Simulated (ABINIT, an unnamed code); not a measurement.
Na3OBr (Pm-3m), treated twice.

```
Na Br O
1.0
     4.53313    0.00000    0.00000
     0.00000    4.53313    0.00000
     0.00000    0.00000    4.53313
Na Br O
3 1 1
Direct
  0.00000 0.50000 0.50000
  0.50000 0.00000 0.50000
  0.50000 0.50000 0.00000
  0.00000 0.00000 0.00000
  0.50000 0.50000 0.50000
```

The cell and positions are those that the Materials Project relaxed with its own functionals (PBE, PBE+U or r2SCAN), kept fixed.

The first (ABINIT, G0W0 on PBEsol, norm-conserving files, 2×2×2 mesh, 81 bands, screening to 114.3 eV, Godby-Needs plasmon pole) moved the gap on the mesh from 1.96 eV to 3.26 eV.

Q: What gap does the second give (ABINIT, G0W0 on PBEsol, norm-conserving files, 2×2×2 mesh, 81 bands, screening to 114.3 eV, von der Linden-Horsch plasmon pole)?

3.28 eV, that is +0.02 eV from the first. These two treatments agree here; that need not hold for other pole counts or grids.

In the G0W0 run levels were corrected at 1 k point alone, so a gap called «on the mesh» is the least over those, and an edge elsewhere would be missed.

The 2×2×2 mesh is coarse for this cell, which bears on the long-range parts of exchange and screening.

Wall times in the study that this comes from, which may hold more runs than are used here (ABINIT, PBEsol, Na3BrO, 5 atoms, cutoff 38 Ha), all on 4 MPI ranks of Arm Neoverse V1, shared host:

| run | k-mesh | bands | screening cutoff | frequencies | runs | wall time |
| --- | --- | --- | --- | --- | --- | --- |
| SCF | 4×4×4 | – | – | – | 1 | 24 s |
| states at fixed density | 2×2×2 | 187 | – | – | 1 | 53 s |
| screening | 2×2×2 | 81 | 4.2 Ha | plasmon pole | 1 | 9.8 s |
| G0W0 self-energy | 2×2×2 | 81 | 4.2 Ha | plasmon pole | 2 | 4.2 to 4.9 s each |

Each time is that of one step. Some steps read the files of earlier runs, which need not all be listed here.

[Paths, hosts, dates, memory and timing lines, banners, echoed tables and standing remarks are left out of the program output.]

[Logs are printed without paths, hosts, clocks, repeated set-up lines and the standing remarks that a program may print on its own settings, such as how far it seeks lower states.]

[Runs of the session that timed out or met a known fault of the program may be left out.]

[Hosts, paths, dates, database ids (printed as entryN), source tags and the programs' standing remarks are cut or masked in the printed files.]

[G0W0 gaps are taken among the corrected bands and points alone; a level outside them can change the order at an edge.]

[Where the unnamed code stands beside ABINIT at settings called matched, ABINIT's density can come from a denser mesh and the files from another edition; pairs whose starting gaps differed by over 0.03 eV were left out, so agreement reads better than it is.]
